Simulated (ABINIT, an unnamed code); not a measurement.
An input for ABINIT 10.8.3.22 (patched build) (Ca2H6Os (Fm-3m)):

```
acell 3*1.0 Angstrom
rprim 
  -0.000000000000 3.614821300000 3.614821300000
  3.614821300000 -0.000000000000 3.614821300000
  3.614821300000 3.614821300000 -0.000000000000
ntypat 3
znucl 20 1 76
natom 9
typat 1 1 2 2 2 2 2 2 3
xred 
  0.250000000000 0.250000000000 0.250000000000
  0.750000000000 0.750000000000 0.750000000000
  0.762819760000 0.237180240000 0.237180240000
  0.237180240000 0.762819760000 0.762819760000
  0.237180240000 0.762819760000 0.237180240000
  0.762819760000 0.237180240000 0.762819760000
  0.237180240000 0.237180240000 0.762819760000
  0.762819760000 0.762819760000 0.237180240000
  0.000000000000 0.000000000000 0.000000000000
pp_dirpath "pseudos"
pseudos "Ca.upf, H.upf, Os.upf"
ecut 33
iscf -2
irdden 1
kptopt 0
nkpt 26
kpt 
  0.00000000 0.00000000 0.00000000
  0.12500000 0.00000000 0.12500000
  0.25000000 0.00000000 0.25000000
  0.37500000 0.00000000 0.37500000
  0.50000000 0.00000000 0.50000000
  0.53125000 0.06250000 0.53125000
  0.56250000 0.12500000 0.56250000
  0.59375000 0.18750000 0.59375000
  0.62500000 0.25000000 0.62500000
  0.37500000 0.37500000 0.75000000
  0.28125000 0.28125000 0.56250000
  0.18750000 0.18750000 0.37500000
  0.09375000 0.09375000 0.18750000
  0.00000000 0.00000000 0.00000000
  0.12500000 0.12500000 0.12500000
  0.25000000 0.25000000 0.25000000
  0.37500000 0.37500000 0.37500000
  0.50000000 0.50000000 0.50000000
  0.50000000 0.43750000 0.56250000
  0.50000000 0.37500000 0.62500000
  0.50000000 0.31250000 0.68750000
  0.50000000 0.25000000 0.75000000
  0.50000000 0.18750000 0.68750000
  0.50000000 0.12500000 0.62500000
  0.50000000 0.06250000 0.56250000
  0.50000000 0.00000000 0.50000000
istwfk *1
nband 28
nbdbuf 2
tolwfr 1e-08
nstep 40
prtwf 0
prtvol 0
indata_prefix "in"
outdata_prefix "out"
tmpdata_prefix "tmp"
```

```sh
abinit run.abi > log
```

**Question.** How long will it take on 1 MPI rank of Arm Neoverse V1, shared host, and how much memory?

It took 2.4 min; on shared hardware allow 71 s to 4.7 min. Peak host memory was 0.13 GiB.

[Paths, hosts, dates, memory and timing lines, banners, echoed tables and standing remarks are left out of the program output.]

[Logs are printed without paths, hosts, clocks, repeated set-up lines and the standing remarks that a program may print on its own settings, such as how far it seeks lower states.]

[Runs of the session that timed out or met a known fault of the program may be left out.]

[Hosts, paths, dates, database ids (printed as entryN), source tags and the programs' standing remarks are cut or masked in the printed files.]

[G0W0 gaps are taken among the corrected bands and points alone; a level outside them can change the order at an edge.]

[Where the unnamed code stands beside ABINIT at settings called matched, ABINIT's density can come from a denser mesh and the files from another edition; pairs whose starting gaps differed by over 0.03 eV were left out, so agreement reads better than it is.]
